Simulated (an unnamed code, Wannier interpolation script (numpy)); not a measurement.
# NiPt: Hall response under strain, part 2 of 2

How sensitive is the Hall response of NiPt to the lattice?

unnamed code; PBE, plane waves, spinors with spin–orbit coupling; Wannier interpolation.

So far. Step 4 (Berry-phase sums): On the meshes from coarse to fine the spin Hall component z:xy at 300 K reads 1737, 1740 and 1713 (hbar/e) S/cm. The last step changes it by about 2 %, so at the Fermi energy the sum has settled for this model. Step 5 (The state with spin–orbit coupling, the unnamed code): The run ends ferromagnetic, in the typed pattern.

**6. Wannier functions**

Level of this step: PBE plane-wave DFT on spinors with spin-orbit coupling, norm-conserving fully relativistic potentials; Wannier functions (unnamed code).

The Wannier step is made anew for this run.

Trial orbitals: Ni 4s, Ni 4p, Ni 3d, Pt 6s, Pt 6p and Pt 5d (36 spinor functions). The windows are counted from the Fermi energy of the run before: outer to 44.7 eV above it, frozen to 3.0 eV.

input.yaml

```yaml
crystal:
  lattice:
    - [2.73745258, 0.0, 0.0]
    - [0.0, 2.73745258, 0.0]
    - [0.0, 0.0, 3.5067536]
  atoms:
    - { symbol: Ni, position: [0.5, 0.5, 0.5], spin: 1.0, spin_axis: [0.0, 0.0, 1.0] }
    - { symbol: Pt, position: [0.0, 0.0, 0.0] }
kpoints:
  mp_grid: { grid: [8, 8, 6] }
scf:
  occupations: { method: fermi_dirac, width: 0.05 }
  n_extra_bands: 18
  max_iter: 120
hamiltonian:
  xc: pbe
  pseudopotentials: { kind: nc_fr }
magnetization:
  noncollinear: true
  spin_orbit: true
basis:
  ecutwfc: 1070.0
checkpoint:
  read: ck
  post_process_only: true
output:
  wannier:
    kmesh: [5, 5, 4]
    projections:
      - { species: Ni, l: s, shell: 4 }
      - { species: Ni, l: p, shell: 4 }
      - { species: Ni, l: d, shell: 3 }
      - { species: Pt, l: s, shell: 6 }
      - { species: Pt, l: p, shell: 6 }
      - { species: Pt, l: d, shell: 5 }
    seedname: w
    disentanglement:
      window: [11.32, 65.87]
      frozen_window: [11.32, 24.19]
      conv_tol: 1.0e-07
      mix: 0.5
    minimise: true
    conv_tol: 1.0e-05
    max_iter: 1500
    write_tb: true
    ahc: { kmesh: [20, 20, 16], sigma_tolerance_s_per_cm: 10.0 }
```

Run with:

```bash
$ dft run input.yaml --threads 2 --pin off --max-ram 5120MiB --backend cpu --events-out ev --progress --plain --runs-dir out
```

Numbers of over 12 decimals in the logs are rounded to 6 here.

Log:

```text
[...]
Ni: the file doesn't list 4p, so it is added from the neutral free atom
Pt: the file doesn't list 6p, so it is added from the neutral free atom
[...]
Crystal: 2 atoms, lattice volume = 26.278 Å³
Basis set: ecut = 1070 eV, 2083 PW (Γ)
Bands: 54, of which v1, the nominal top of the filled ones, is band 36 counted from 1 (35 counted from 0)
Symmetry: 8 space group operations + 8 with time reversal
[...]
WARN: <dir> 80 periodic images of 80 elements of H(R) lie 4.88e-4 to 1.95e-3 Å beyond their element's nearest image, near the 9.77e-4 Å window within which an element is shared among its images; whether they share it moves the interpolated H(k) by 2.4e-3 eV (Frobenius norm, root mean square over the Brillouin zone); at the model's own mesh points H(k) does not change
[key lines of the parts left out:]
Magnetization: |M| = 1.0266 μB,  M = (-0.0000, -0.0000, +1.0266) μB
Free energy (F): -8124.926669 eV
Fermi energy:    21.186963 eV
```

It took 7.5 min on 2 threads of Arm Neoverse V1, shared host; peak memory 1.3 GiB; 15 min of CPU time.

Numbers from this step:

* gauge-invariant spread: 23.57 Å²
* total spread: 29.38 Å²
* line searches of the spread: 38
* subspace iterations: 174
* mean miss of frozen states between mesh points: 0.005803 eV

The run warns that some states missed the solver's threshold; the test on the path below shows whether that reached the model.

**7. Sums over the zone**

The script again builds its own model from the overlaps and sums it.

berry.in

```
seed = w
model = projections
fermi_energy = 21.18696
temperature = 300
threads = 2
electrons = 20
moments = -0.000 0.000 0.702  -0.000 0.000 0.298
meshes = 20 20 16  40 40 32  55 55 44
reduce_mesh = true
outer_window = 11.32 65.85
frozen_window = 11.32 24.19
subspace_iterations = 15
spread_steps = 150
start = atomic
broadening = 0.2
plane = -0.5 -0.5 -0.0  1 0 0  0 1 0
plane_points = 61
node_window = 0.2
node_mesh = 14
tight_binding_limit = true
bands_file = bands.tsv
path = 0 0 0  0 0.5 0  0.5 0.5 0  0 0 0  0 0 0.5  0 0.5 0.5
check_window = 1.5
```

Run with:

```bash
$ python berry.py berry.in
```

Log:

```text
Wannier interpolation of Berry-phase quantities

 bands 87, functions 36, k-points 100 (5 5 4), neighbours 6
 states in the outer window: 64 to 70; frozen: 20 to 24
 subspace: Omega_I = 23.5834 A^2 after 15 iterations; least singular value of the projections 6.58e-02; spread descent 58 steps; share on the trial orbitals 0.9893
 total spread 38.1761 A^2
   n      centre (A)                     spread (A^2)
   1    1.3688    1.3686    1.7534     1.3069
   2    1.3686    1.3689    1.7533     1.3098
   3    1.3687    1.3687    1.7534     1.5839
   4    1.3687    1.3687    1.7534     1.5949
   5    1.3687    1.3687    1.7534     1.5216
   6    1.3689    1.3687    1.7534     1.5309
[...]
sums are averaged over 16 operations of the point group (8 with time reversal)
 Fermi level of the model for 20 electrons at 300 K: 21.1854 eV (-2 meV from the typed one)

 bands on the path within 1.5 eV of the Fermi level: miss against the run's own, r.m.s. 18.3 meV, largest 144 meV (1419 levels)
 model ready after 19 s

 anomalous Hall conductivity at the Fermi level (S/cm)
   mesh            T = 0: yz          zx          xy    |  T: yz          zx          xy       seconds   points summed
   20   20   16          0.0         0.0      1145.1  |         0.0         0.0      1121.7       9.5      6400
   40   40   32          0.0         0.0      1439.7  |         0.0         0.0      1333.7      11.3      7500
   55   55   44          0.0         0.0      1289.7  |         0.0         0.0      1172.4      18.9     12600
 mesh 20 20 16: spin Hall z:xy x:yz y:zx    1885.1    2163.1    2014.9; orbital     726.0     103.8     591.2; Nernst   0.000   0.000  -0.312
 mesh 40 40 32: spin Hall z:xy x:yz y:zx    1854.6    2193.4    2062.0; orbital     809.1     387.3     714.0; Nernst   0.000   0.000   0.407
 mesh 55 55 44: spin Hall z:xy x:yz y:zx    1807.1    2119.9    2089.5; orbital     765.0     264.9     604.0; Nernst   0.000   0.000  -2.644
 without the off-diagonal position elements, mesh 40 40 32, at T:         0.0         0.0      1335.9
 largest part removed by the averaging on the shifted mesh 20 20 16 (noise of model and mesh): ahc 13, shc 88, ohc 164

 at the Fermi level, T = 300 K: states below 20.000, density of states 2.889 /eV a cell
 anomalous Nernst conductivity yz zx xy (A/(m K)):     0.000     0.000    -2.644
 plasma energies xx yy zz (eV):    5.750    5.750    5.184
 spin moment of the model (muB):    0.000    0.000    0.996
 orbital moment about the atoms (muB):   0.0000   0.0000   0.1140
 spin Hall conductivity ((hbar/e) S/cm); rows current, columns field
   x         0.0        0.0        0.0
             0.0        0.0     2119.9
             0.0    -2089.5        0.0
   y         0.0        0.0    -2119.9
             0.0        0.0        0.0
          2089.5        0.0        0.0
   z         0.0     1807.1        0.0
         -1807.1        0.0        0.0
             0.0        0.0        0.0
 orbital (atom-centred) Hall conductivity ((hbar/e) S/cm); rows current, columns field
   x         0.0        0.0        0.0
             0.0        0.0      264.9
             0.0     -604.0        0.0
   y         0.0        0.0     -264.9
             0.0        0.0        0.0
           604.0        0.0        0.0
   z         0.0      765.0        0.0
          -765.0        0.0        0.0
             0.0        0.0        0.0
[...]
curvature map on 61 x 61 points: largest |Omega| x y z (A^2)        0.0        0.0      105.4

 touching points of neighbouring bands within 0.2 eV: 40 found (9 s; the search isn't exhaustive)
    k (fractional)              lower band  E-EF (eV)  Chern number
  -0.1251   0.3637   0.0000       21       0.065 line or unresolved
   0.3637  -0.1251   0.0000       21       0.065 line or unresolved
  -0.5000  -0.5000   0.0186       14      -0.105 line or unresolved
   0.2108   0.0000   0.4364       21      -0.140 line or unresolved
   0.0000   0.2108   0.4364       21      -0.140 line or unresolved
  -0.3333  -0.3523   0.0000       19      -0.112 line or unresolved
  -0.2108   0.0000   0.4364       21      -0.140 line or unresolved
   0.0000  -0.2108   0.4364       21      -0.140 line or unresolved
   0.0914  -0.3476   0.0000       21      -0.010 line or unresolved
  -0.3476   0.0914   0.0000       21      -0.010 line or unresolved
  -0.4917   0.0063  -0.5000       20      -0.014 line or unresolved
   0.0062  -0.4917   0.5000       20      -0.014 line or unresolved
   0.5000  -0.5000   0.1105       16      -0.107       +1
   0.3878   0.3496   0.0000       20       0.123 line or unresolved
   0.3421   0.3421   0.1023       19      -0.141       +1
  -0.3421   0.3421   0.1023       19      -0.141       +1
   0.3421  -0.3421   0.1023       19      -0.141       +1
  -0.3393   0.4352   0.0000       18       0.040 line or unresolved
   0.4352  -0.3393   0.0000       18       0.040 line or unresolved
   0.5000   0.0000  -0.2700       20       0.118       +1
   0.0000  -0.5000  -0.2700       20       0.118       +1
  -0.0981  -0.3507   0.0000       21       0.004 line or unresolved
  -0.3507  -0.0981   0.0000       21       0.004 line or unresolved
   0.3421   0.3421  -0.1023       19      -0.141       -1
   0.3685   0.3173   0.0000       19      -0.105 line or unresolved
   0.3173   0.3685   0.0000       19      -0.105 line or unresolved
   0.0000   0.0000   0.3002       22      -0.088       -2
  -0.3582  -0.1139   0.0000       21       0.039 line or unresolved
  -0.1139  -0.3582   0.0000       21       0.039 line or unresolved
   0.0224   0.3250   0.0000       21      -0.110 line or unresolved
   0.3250   0.0224   0.0000       21      -0.110 line or unresolved
   0.0000  -0.5000   0.2700       20       0.118       -1
   0.5000   0.0000   0.2700       20       0.118       -1
  -0.0235   0.3252   0.0000       21      -0.110 line or unresolved
   0.3252  -0.0235   0.0000       21      -0.110 line or unresolved
   0.0000  -0.5000   0.4597       19      -0.080       -1
  -0.5000   0.0000   0.4597       19      -0.080       -1
   0.3261   0.0287   0.0000       21      -0.106 line or unresolved
   0.0287   0.3261   0.0000       21      -0.106 line or unresolved
   0.0000   0.0000  -0.2611       21       0.084       +1

 done after 81 s
```

Wall time 82 s (2 threads); peak memory 0.43 GiB; 2.2 min of CPU time.

The model follows the run's bands within 1.5 eV of the Fermi energy to 18 meV r.m.s. and 144 meV at worst, inside the 50 and 400 meV that were set as limits.

On the meshes from coarse to fine the Hall conductivity along the spin axis at 300 K reads 1122, 1334 and 1172 S/cm. The last step changes it by about 14 %, so the sum is not converged.

On the meshes from coarse to fine the spin Hall component z:xy at 300 K reads 1885, 1855 and 1807 (hbar/e) S/cm. The last step changes it by about 3 %, in the same direction as the step before and not much less, so it is still drifting.

**8. The other members**

The remaining members follow the same steps, on meshes that follow the cell. Their meshes and the values on the three meshes of the zone sum are listed; a run whose values don't stand shows the reason.

| run | SCF mesh | Wannier mesh | finest sum | net moment (μB) | Hall value where the run is magnetic, else spin Hall, on the three meshes |
| --- | --- | --- | --- | --- | --- |
| volume strain +0.060 | 8×8×6 | 5×5×4 | 55×55×44 | 1.12 | 1868, 1488, 1544 |
| axial strain +0.080 | 8×8×6 | 5×5×4 | 55×55×44 | 1.12 | 952, 1016, 1153 |
| volume strain -0.030 | 8×8×6 | 5×5×4 | 55×55×44 | 0.98 | 942, 1129, 1009 |

**9. Side by side**

```csv
run,Hall conductivity along the spin axis (S/cm),spin Hall conductivity ((hbar/e) S/cm),"miss along the path near the Fermi energy, r.m.s. (eV)",core-minutes
unstrained,1168,1713,0.0191,11
axial strain -0.020,1172,1807,0.0183,21
volume strain +0.060,1544,1624,0.0188,11
axial strain +0.080,1153,1287,0.01000,13
volume strain -0.030,1009,1807,0.0187,12
```

The runs together. Table of anomalous Hall conductivity by shift of the Fermi energy, zero at the neutral filling:

```
shift of the Fermi energy (eV)  unstrained (S/cm)  axial strain -0.020 (S/cm)  volume strain +0.060 (S/cm)  axial strain +0.080 (S/cm)  volume strain -0.030 (S/cm)
                          -1.4               -295                         800                          286                       -25.8                         -373
                          -1.2               -139                        -449                          143                        -779                         -374
                          -1.0               -697                        -169                         -378                       -2804                         -435
                          -0.8              -2595                       -2056                        -2553                       -1619                        -2621
                          -0.6              -3081                       -2701                        -2875                       -1161                        -2843
                          -0.4              -1667                       -1398                        -1861                       -1952                        -1817
                          -0.2               -209                       -98.4                          167                        -953                         -349
                           0.0               1168                        1172                         1544                        1153                         1009
                           0.2               1722                        1430                         1938                        2050                         1621
                           0.4               1274                        1115                         1194                        1161                         1339
                           0.6                652                         710                          511                         751                          708
                           0.8                289                         272                          287                         314                          294
                           1.0                192                         202                          203                         180                          170
                           1.2                150                         161                          148                         121                          138
                           1.4                133                         160                          131                        72.1                          128
```

**10. Outcome**

* Hall conductivity along the spin axis, unstrained: 1168 S/cm
* Hall conductivity along the spin axis, axial strain -0.020: 1172 S/cm, in doubt
* Hall conductivity along the spin axis, volume strain +0.060: 1544 S/cm
* Hall conductivity along the spin axis, axial strain +0.080: 1153 S/cm, in doubt
* Hall conductivity along the spin axis, volume strain -0.030: 1009 S/cm, in doubt

The Hall conductivity along the spin axis spans 1009 to 1544, but some of these values are in doubt, so no trend is shown. Atoms moved with the cell and were not relaxed. In doubt for axial strain -0.020: the Hall value (not converged in the mesh). In doubt for axial strain +0.080: the Hall value (not converged in the mesh). In doubt for volume strain -0.030: the Hall value (not converged in the mesh). The net moments of the self-consistent runs, an atom, are 0.52 μB (unstrained), 0.51 μB (axial strain -0.020), 0.56 μB (volume strain +0.060), 0.56 μB (axial strain +0.080) and 0.49 μB (volume strain -0.030). The last mesh step of the sums reaches 161 S/cm, and differences under that aren't resolved. The key l_leaves_out is set in some of the runs alone, so the orbital Hall values in their logs rest on different operators. Some of the Wannier steps also ran the program's own minimisation, which adds to their cost and isn't used in the sums. Axial strain changes the main axis by the stated share at fixed volume. Only the intrinsic part is computed; wherever there are carriers, scattering adds side-jump and skew parts of either sign. The typed magnetic state was kept; it was not shown to be the lowest, and a real sample may order otherwise. The cell comes from a database of computed structures and need not be a phase that has been made.

[Logs and program files are shortened in this print: banners, set-up blocks, solver, clock and traceback lines can be left out without a mark of their own.]

[Logs are printed without paths, hosts, clocks, repeated set-up lines and the standing remarks that a program may print on its own settings, such as how far it seeks lower states.]

[Hosts, paths, dates, database ids (printed as entryN), source tags and the programs' standing remarks are cut or masked in the printed files.]

[Where a cell is said to come from a database of computed structures, the database is the Materials Project.]

[Lattice constants of own cells that a recipe calls measured were typed without a cited source.]
